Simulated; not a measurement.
# Charge state 0 of Na_i (void) in SrO (Fm-3m), part 2 of 2

Wanted: the geometry of Na_i (void) at charge 0 in SrO (Fm-3m), and the states that it brings. We take a cell of 54 host atoms with 1 Na put in.

Plane-wave PAW DFT, r2SCAN; relaxation and single points of a defect supercell.

So far: Starting point; Relaxation, r2SCAN.

### Step 2. Relaxation, r2SCAN (continued)

Level of this step: plane-wave PAW DFT, r2SCAN; relaxation of all atoms of a defect supercell; PAW set soft_1.

Step by step:

| step | energy less that of the first step (eV) | largest force component (eV/Å) |
| --- | --- | --- |
| 1 | 0.0000 | 3.4474 |
| 2 | -2.5929 | 1.0395 |
| 3 | -3.0103 | 0.2372 |
| 4 | -3.0229 | 0.1939 |
| 5 | -3.0328 | 0.0629 |
| 6 | -3.0318 | 0.0587 |
| 7 | -3.0353 | 0.0095 |
| 8 | -3.0354 | 0.0049 |
| 9 | -3.0354 | 0.0038 |

Relaxation step 6 was tried and not accepted.

The atoms that moved most (Å, from the sites as typed, ahead of the random displacement, the mean shift of all atoms taken out):

| atom | dx | dy | dz | length |
| --- | --- | --- | --- | --- |
| Sr23 | -0.176 | 0.166 | 0.168 | 0.295 |
| Sr11 | 0.166 | -0.163 | 0.150 | 0.277 |
| Sr1 | 0.163 | 0.151 | -0.163 | 0.276 |
| Sr5 | -0.151 | -0.158 | -0.158 | 0.270 |
| O8 | -0.033 | 0.028 | 0.027 | 0.052 |
| O20 | 0.025 | -0.021 | 0.019 | 0.038 |
| O30 | 0.025 | 0.018 | -0.020 | 0.037 |
| O26 | -0.022 | -0.017 | -0.017 | 0.033 |

The largest force component ends at 0.0038 eV/Å, within the tolerance of 0.02 eV/Å. The energy fell by 3.04 eV, counted from the randomly displaced start.

Neighbours of Na55 at the end:

| atom | distance (Å) |
| --- | --- |
| O26 | 2.192 |
| O30 | 2.193 |
| O20 | 2.193 |
| O8 | 2.201 |
| Sr23 | 2.511 |
| Sr5 | 2.514 |
| Sr11 | 2.514 |
| Sr1 | 2.515 |

### Step 3. Single point on the relaxed structure

Defect states can disperse in a cell of this size, so the energy is taken again at a 2×2×2 shifted mesh, on the relaxed structure. This run also reports how far each state near the gap is spread, and the spin density at the nuclei.

The sampling is now a 2×2×2 shifted mesh.

Contents of q0_M1.point/input.yaml:

```yaml
crystal:
  checkpoint: "../q0_M1.relax.run"
  host: checkpoint
basis:
  ecutwfc: 500
  xc_grid: 2
hamiltonian:
  xc: r2scan
  pseudopotentials: { kind: paw, paw: { folder: soft_1 } }
kpoints:
  mp_grid: { grid: [2, 2, 2], shift: [0.5, 0.5, 0.5] }
magnetization:
  spin_polarized: true
  initial_magnetization: 1
  spin_locking: { lock_magnetization: hard }
scf:
  occupations: { method: fermi_dirac, width: 0.01 }
  max_iter: 60
output:
  forces: true
  eigenvalues: true
  charged_corrections:
    epsilon: 3.86
    static_epsilon: 21.43
    defect_position: [0.25, 0.25, 0.916667]
  eigenstates: { localisation: true }
  populations: true
  efg: {}
  band_densities: [{ bands: [v1, v1] }, { bands: [c1, c1] }]
  write_density: true
  write_potential: true
  volumetric_format: npy
checkpoint:
  read: "../q0_M1.relax.run"
  write: "../q0_M1.point.run"
  compress: false
  write_wavefunctions: false
  write_every: 100000
```

Run with:

```bash
> dft run input.yaml --threads 4 --pin off --max-ram 7536MiB --backend cpu --events-out ev --progress --plain --runs-dir out
```

Numbers of over 12 decimals in the logs are rounded to 6 here.

The log of the run:

```text
[...]
crystal.checkpoint: the structure is that of <dir>, a `relax` run, at its step 9: its result, under r2scan at a charge of 0 e; 55 atoms read, 0 with a starting moment; crystal.structure_sha256 for this input is
Sr: output.efg is read without spin–orbit coupling, which moves field gradients at and beside such atoms by some per cent and up to a factor of two; PAW files take it under magnetization.noncollinear and magnetization.spin_orbit
[...]
Crystal: 55 atoms, lattice volume = 927.516 Å³
Basis set: ecut = 500 eV, 23505 PW (Γ), exchange–correlation on 160×160×160 points (8 copies of the dense FFT grid, shifted against one another)
Bands: 276, of which v1, the nominal top of the filled ones, is band 221 counted from 1 (220 counted from 0)
Symmetry: 1 space group operations
[...]
k-points: 4 of 8 (time reversal used)
[...]
Stability of the state it starts from, as read at its close in the collinear treatment: not read, because the mixer in use, unlike msr1, does not test its closes by its own steps (another_mixer); its run was given moments
Starting moments: Σ|m| = 1 μB on 55 of 55 sites; this step starts from the density that it was given
[...]
SCF iter  10: F=-112915.322025 eV  HF=-112915.322025 eV  |F-HF|=2.53e-9  |Δ(HF+E_count)|=   4.85e-8  Δρ=7.76e-7 (↑7.66e-7 ↓7.76e-7)  dr2=1.10e-8  dr2_τ=2.89e-10  dr2_m=3.59e-11  M=1.000 μB ∫|m|=1.144 μB  ethr=9.55e-12  ⟨swp⟩=9.5  Hψ=14453  notcnv=0
SCF 1 converged in 10 iterations: F = -112915.322025 eV  dr2 = 1.10e-8
[...]
this state was not tested for a lower state beside it, because the mixer in use, unlike msr1, does not test its closes by its own steps (another_mixer; see scf.mixing.algorithm and scf.lower_state_search)
SCF converged after 10 iterations
Magnetization: 1.0000 μB (221.0000 up, 220.0000 down)
Absolute magnetization: 1.1373 μB (∫|ρ↑−ρ↓|, with the PAW one-centre terms)
[...]
Per-site moments (μB) at R_I (Å): [(0.00870734, 1.007050), (-0.00127691, 1.008201), (0.010401, 1.056462), [... 52 left out ...]
Free energy (F): -112915.322025 eV
[...]
Internal energy: -112915.319467 eV  (E = F + TS)
E sigma→0 (E₀):  -112915.320746 eV
Entropy (-TS):   -0.002558 eV (-0.047 meV/atom)
Fermi energy:    11.765884 (↑ 11.858021, ↓ 9.610301) eV
[...]
--- Forces (eV/Å), atoms counted from 1 ---
  atom   1  Sr    -0.02298060     0.02451263     0.00807668
  atom   2  O      0.01596134    -0.01357019    -0.00624430
  [... 2 atoms left out ...]
  atom   5  Sr    -0.01202978    -0.00762580    -0.00576660
  [... 2 atoms left out ...]
  atom   8  O      0.04159106    -0.01595635    -0.00161857
  [... 2 atoms left out ...]
  atom  11  Sr    -0.05366528     0.01259766     0.04614947
  [... 8 atoms left out ...]
  atom  20  O     -0.02309306     0.00262618     0.01513091
  [... 2 atoms left out ...]
  atom  23  Sr     0.09265530    -0.02383297    -0.04673030
  [... 2 atoms left out ...]
  atom  26  O      0.00185829    -0.01513045    -0.01359884
  [... 3 atoms left out ...]
  atom  30  O     -0.03066459     0.02649452     0.00028739
  [... 4 atoms left out ...]
  atom  35  Sr    -0.00366850     0.02157821    -0.04637494
  [... 19 atoms left out ...]
  atom  55  Na     0.00177325     0.00556444     0.00117719
  max |Σ_I F_I| component: 1.64e-2 eV/Å
--- PAW observables at the nuclei: V_zz in 10²¹ V/m², potentials from the cell's mean, atoms counted from 1 ---
  atom   1  Sr V_zz =    +5.545328   η = 0.0090   by run symmetry: allowed
            electrostatic potential = -5511.187752 V   contact ρ = 414136.766532 e/Å³   contact ρ_s (e/Å³): all electrons -0.068389, valence -0.076553
  [... 6 lines on atoms farther from the defect left out ...]
  atom   5  Sr V_zz =    +5.494796   η = 0.0005   by run symmetry: allowed
[...]
atom   8  O  V_zz =    -0.653885   η = 0.0171   by run symmetry: allowed
[...]
atom  11  Sr V_zz =    +5.584472   η = 0.0271   by run symmetry: allowed
[...]
atom  20  O  V_zz =    -0.736657   η = 0.1966   by run symmetry: allowed
[...]
atom  23  Sr V_zz =    +5.988338   η = 0.0210   by run symmetry: allowed
[...]
atom  26  O  V_zz =    -0.758075   η = 0.2244   by run symmetry: allowed
[...]
atom  30  O  V_zz =    -0.738207   η = 0.1961   by run symmetry: allowed
[...]
atom  35  Sr V_zz =    +0.299899   η = 0.2695   by run symmetry: allowed
[...]
atom  55  Na V_zz =    +0.160980   η = 0.1903   by run symmetry: allowed
[...]
--- Band table (eV; the first three rows and the last of 8) ---
[...]
[... further k-points left out ...]
--- Löwdin populations: 55 sites ---
  site symbol       q [e]    m [muB]
     0     Sr      8.2950     0.0012
     1      O      7.3759    -0.0021
  [... 2 atoms left out ...]
     4     Sr      8.2951     0.0013
  [... 2 atoms left out ...]
     7      O      7.3720    -0.0016
  [... 2 atoms left out ...]
    10     Sr      8.2950     0.0012
  [... 8 atoms left out ...]
    19      O      7.3707    -0.0016
  [... 2 atoms left out ...]
    22     Sr      8.2945     0.0013
  [... 2 atoms left out ...]
    25      O      7.3702    -0.0015
  [... 3 atoms left out ...]
    29      O      7.3706    -0.0016
  [... 4 atoms left out ...]
    34     Sr      8.3297     0.0009
  [... 19 atoms left out ...]
    54     Na      8.3336     0.0022
  spilling = 0.019968 (of n_electrons = 441.000000)
--- Band densities, each state counted as filled ---
  window                                       electrons  max residual (eV)  cut levels
  bands: [v1, v1]                    1.000000 + 1.000000             3.2e-4           0
  bands: [c1, c1]                    1.000000 + 1.000000             4.0e-4           0
```

The job ended after 4.9 min (4 threads of Arm Neoverse V2, shared host; peak memory 6.6 GiB; 18 min of CPU time).

Under r2SCAN at a 2×2×2 shifted mesh the largest force component on this structure is 0.09 eV/Å.

From eigenstates.tsv, first k-point; energies on the run's zero. The participation number counts the atoms that a state is spread over, of 55; bands count from 0.

| spin | band | energy (eV) | occupation | participation | largest share on | share |
| --- | --- | --- | --- | --- | --- | --- |
| down | 214 | 7.443 | 1.00 | 17.1 | O40 | 0.11 |
| down | 215 | 7.452 | 1.00 | 19.9 | O6 | 0.14 |
| down | 216 | 7.490 | 1.00 | 19.7 | O6 | 0.13 |
| down | 217 | 7.497 | 1.00 | 17.9 | O6 | 0.14 |
| down | 218 | 7.536 | 1.00 | 26.4 | O6 | 0.07 |
| down | 219 | 7.538 | 1.00 | 25.6 | O6 | 0.07 |
| down | 220 | 11.896 | 0.00 | 48.7 | Sr23 | 0.03 |
| down | 221 | 11.913 | 0.00 | 49.2 | Sr15 | 0.03 |
| down | 222 | 11.979 | 0.00 | 47.9 | Sr41 | 0.03 |
| down | 223 | 12.375 | 0.00 | 48.0 | Sr23 | 0.04 |
| down | 224 | 12.388 | 0.00 | 48.2 | Sr1 | 0.03 |
| up | 215 | 7.451 | 1.00 | 20.0 | O6 | 0.13 |
| up | 216 | 7.490 | 1.00 | 19.8 | O6 | 0.13 |
| up | 217 | 7.497 | 1.00 | 18.0 | O6 | 0.14 |
| up | 218 | 7.537 | 1.00 | 26.4 | O6 | 0.07 |
| up | 219 | 7.540 | 1.00 | 25.6 | O6 | 0.07 |
| up | 220 | 11.845 | 0.79 | 48.7 | Sr23 | 0.03 |
| up | 221 | 11.871 | 0.21 | 49.1 | Sr15 | 0.03 |
| up | 222 | 11.939 | 0.00 | 47.9 | Sr41 | 0.03 |
| up | 223 | 12.325 | 0.00 | 47.9 | Sr23 | 0.04 |
| up | 224 | 12.347 | 0.00 | 48.2 | Sr11 | 0.03 |
| up | 225 | 12.462 | 0.00 | 46.0 | Sr33 | 0.04 |

Löwdin populations of the atoms near the centre, and their excess over far atoms of the same element, which can also hold differences between inequivalent host sites (the log counts sites from 0):

| atom | distance from the centre (Å) | electrons | excess |
| --- | --- | --- | --- |
| Na55 | 0.02 | 8.334 | - |
| O8 | 2.19 | 7.372 | -0.002 |
| O20 | 2.19 | 7.371 | -0.003 |
| O30 | 2.20 | 7.371 | -0.003 |
| O26 | 2.20 | 7.370 | -0.004 |
| Sr5 | 2.50 | 8.295 | -0.034 |
| Sr1 | 2.51 | 8.295 | -0.034 |
| Sr11 | 2.51 | 8.295 | -0.035 |

The atoms' spheres hold 0.23 of the 1 μB, none over 0.02 μB.

Contact couplings A = (2/3) μ0 ge μB gN μN ρs / (2S h), for each element's most abundant magnetic isotope:

| atom | isotope | distance from the centre (Å) | contact spin density (e/Å³) | A (MHz) |
| --- | --- | --- | --- | --- |
| Na55 | 23Na | 0.02 | 0.0688 | 12.1 |
| Sr53 | 87Sr | 5.62 | -0.0856 | 2.5 |
| Sr39 | 87Sr | 5.61 | -0.0854 | 2.5 |
| Sr41 | 87Sr | 5.62 | -0.0846 | 2.4 |
| Sr15 | 87Sr | 5.62 | -0.0833 | 2.4 |
| Sr17 | 87Sr | 5.62 | -0.0799 | 2.3 |
| Sr3 | 87Sr | 5.62 | -0.0796 | 2.3 |
| Sr43 | 87Sr | 4.28 | -0.0735 | 2.1 |
| Sr47 | 87Sr | 4.28 | -0.0735 | 2.1 |
| Sr7 | 87Sr | 4.29 | -0.0728 | 2.1 |

Valence density in the ac plane at fractional y = 0.250, through the centre, with atoms of Na within 0.45 Å of it. It is the smooth field of the valence electrons, not physical close to the nuclei.

Ten steps, logarithmic in the rise over the least value, from '0' (0 e/Å³) to '9' (16 e/Å³), each cell a mean:
```
2222126752222210000012221000001
0111127996211110000001111000000
0111114897311111000000122210000
0133311244201233210000234431000
1134431111111234321111134542111
2223432112221123432222123443112
3322222112332112222233321222123
3432100001333210001123321000012
2222100000122210000012221000001
0111100000011110000001111000000
0122210000012221000000122210000
0134431000012443200000234431000
1124543111112344321111134542111
2212443212221234321222123443112
3321122112332112211233321222123
3432100012333210000123321000012
2222100000122210000012221000001
1122100000011110000001111000000
0233210000012221000000122210000
0134431000012443200000234431000
1123432101112444321111134542101
2211222112221234321222123443112
3321111112332112211233321222112
3432111112343210000123321000012
```
Columns run along a (10.9 Å), rows up along c (10.9 Å). Atoms in or near the plane, at fractional coordinates: Na at (0.25, 0.92).

Electrostatic potential energy in the ac plane at fractional y = 0.250, through the centre, with atoms of Na within 0.45 Å of it. With pseudopotentials it is smooth inside the atoms' cores, unlike the true potential.

Ten even steps from '_' (-19 eV) to '@' (12 eV), each cell a mean:
```
@@@@@@@@%%**..__--##@@@@@@@@@@@@@@@@@@@@@@@@@@@@@@@@@@@@@@@@@@
@@@@@@@@%%**______..##%%@@@@@@@@@@@@@@@@@@@@%%%%@@@@@@@@@@@@@@
%%%%########==______==##%%####%%%%@@@@@@@@%%##****##%%@@@@@@@@
%%##++==++**##**----**####**++++**%%@@@@@@%%**==..::++##@@@@@@
@@##++::::==##%%%%%%%%%%%%**==::--**%%@@@@@@##++..__::**%%@@@@
@@%%##++--==**%%@@@@@@@@@@%%**==--++##@@@@@@@@##++::--++%%@@@@
%%@@@@%%****##%%@@@@%%%%@@@@%%##****##%%@@%%@@@@%%##**##%%@@@@
%%%%@@@@@@%%%%%%@@@@@@%%@@@@@@@@%%%%%%@@@@%%%%@@@@@@%%%%@@@@@@
@@@@@@@@@@@@@@@@@@@@@@@@@@@@@@@@@@@@@@@@@@@@@@@@@@@@@@@@@@@@@@
@@@@%%%%@@@@@@@@@@@@@@@@%%%%@@@@@@@@@@@@@@@@%%%%@@@@@@@@@@@@@@
%%##******%%%%@@@@@@%%%%##****##%%@@@@@@@@%%##****##%%@@@@@@@@
%%##++::::==##%%@@@@@@%%**--..--**%%@@@@@@%%**==..::++%%@@@@@@
@@%%**::__..++##@@@@@@%%##--____--##@@@@@@@@##++..__::**%%@@@@
@@@@%%**--::==##@@@@@@@@%%##==::--**%%@@@@@@@@##++::--++%%@@@@
%%@@@@%%##****##@@@@@@@@@@@@%%****##%%@@@@%%@@@@%%##**##%%@@@@
%%%%@@@@@@%%%%%%@@@@@@%%@@@@@@@@%%%%@@@@@@%%%%@@@@@@%%%%%%@@@@
@@@@@@@@@@@@@@@@@@@@@@@@@@@@@@@@@@@@@@@@@@@@@@@@@@@@@@@@@@@@@@
%%%%##%%%%@@@@@@@@@@@@@@%%%%@@@@@@@@@@@@@@@@@@%%@@@@@@@@@@@@@@
%%##++++++##%%@@@@@@%%%%##****##%%@@@@@@@@%%##****##%%@@@@@@@@
%%##++::::++##%%@@@@@@%%**--..--**%%@@@@@@%%**==..::++##@@@@@@
@@%%##==--==**%%@@@@@@%%##--____--##@@@@@@@@##==____..**%%@@@@
@@@@@@##****##%%@@@@@@@@%%##==::--**%%@@@@@@@@##++::::++%%@@@@
%%@@@@@@%%####%%@@@@@@@@@@@@##****##%%@@@@%%@@@@%%##**##%%@@@@
%%##@@@@%%######%%@@@@%%@@@@@@@@%%%%@@@@@@%%%%@@@@@@%%%%%%@@@@
```
Columns run along a (10.9 Å; values clipped at the 3rd and 97th percentile), rows up along c (10.9 Å). Atoms in or near the plane, at fractional coordinates: Na at (0.25, 0.92).

From the caveats of place-levels on the r2SCAN run of this state at a 2×2×2 shifted mesh, each cut to its opening words:

- charge 0 (1 μB): a band-filling correction moves a carrier to the host's band edge, which changes its energy by -0.097 eV
- charge 0 (1 μB): its alignment with the host at atomic sites is doubtful: the mean over the far sites moves by -0.0624 eV from their farther parts to their nearer, more than [...]
- charge 0 (1 μB): its moments are held at its close (magnetization.spin_locking), by a field of 0.085 eV a Bohr magneton, and its energy and levels are of the state that this [...]
- charge 0 (1 μB): flagged: stability check not made

### Step 4. Results

```yaml
charge: 0
total_moment: 1.00 μB, locked in the input
energy_gained_in_the_first_finished_relaxation_of_this_state_as_set_up: 3.04 eV, from the start as set up
largest_displacement_from_the_places_given_at_the_start: 0.29 Å
neighbours_of_na55: O 2.19, O 2.19, O 2.19, O 2.20, Sr 2.51, Sr 2.51, Sr 2.51, Sr 2.51 Å
states_at_the_filling_edge: filled in part
```

At charge 0 the cell relaxes by 3.04 eV from its start (a figure that depends in part on that start) in its first finished relaxation; after the last one (r2SCAN) atoms stand up to 0.29 Å from the places given at the start. place-levels (r2SCAN) holds charge 0 at 1 μB, and puts (+1/0) at 3.83 eV (with band filling) above the valence top, with a gap of 3.80 eV. The energy fell by 3.035 eV from the randomly displaced start; against the sites as typed, Sr23 ends farthest off, by 0.29 Å, once the mean shift is taken out. Under r2SCAN at a 2×2×2 shifted mesh, some levels at the filling edge are filled in part, under a smearing of 0.01 eV. Under r2SCAN at a 2×2×2 shifted mesh, the place-levels run that reads this state adds a band-filling term of -0.10 eV, which it does where it finds carriers beyond a band edge of the host. Under r2SCAN the spin or a carrier reads as spread out; as far as it is, those hyperfine couplings shrink as the cell grows and aren't those of a centre alone. What this leaves open: r2SCAN makes the gap too small and tends to spread out bound carriers.

[Logs are printed without paths, hosts, clocks, repeated set-up lines and the standing remarks that a program may print on its own settings, such as how far it seeks lower states.]

[Hosts, paths, dates, database ids (printed as entryN), source tags and the programs' standing remarks are cut or masked in the printed files.]

[A defect's name tells the site on which it was built; relaxed atoms can leave that site.]

[For some hosts the program warned that the k-mesh of the response run may be too coarse for force constants and the static dielectric constant; such warnings are not shown here.]
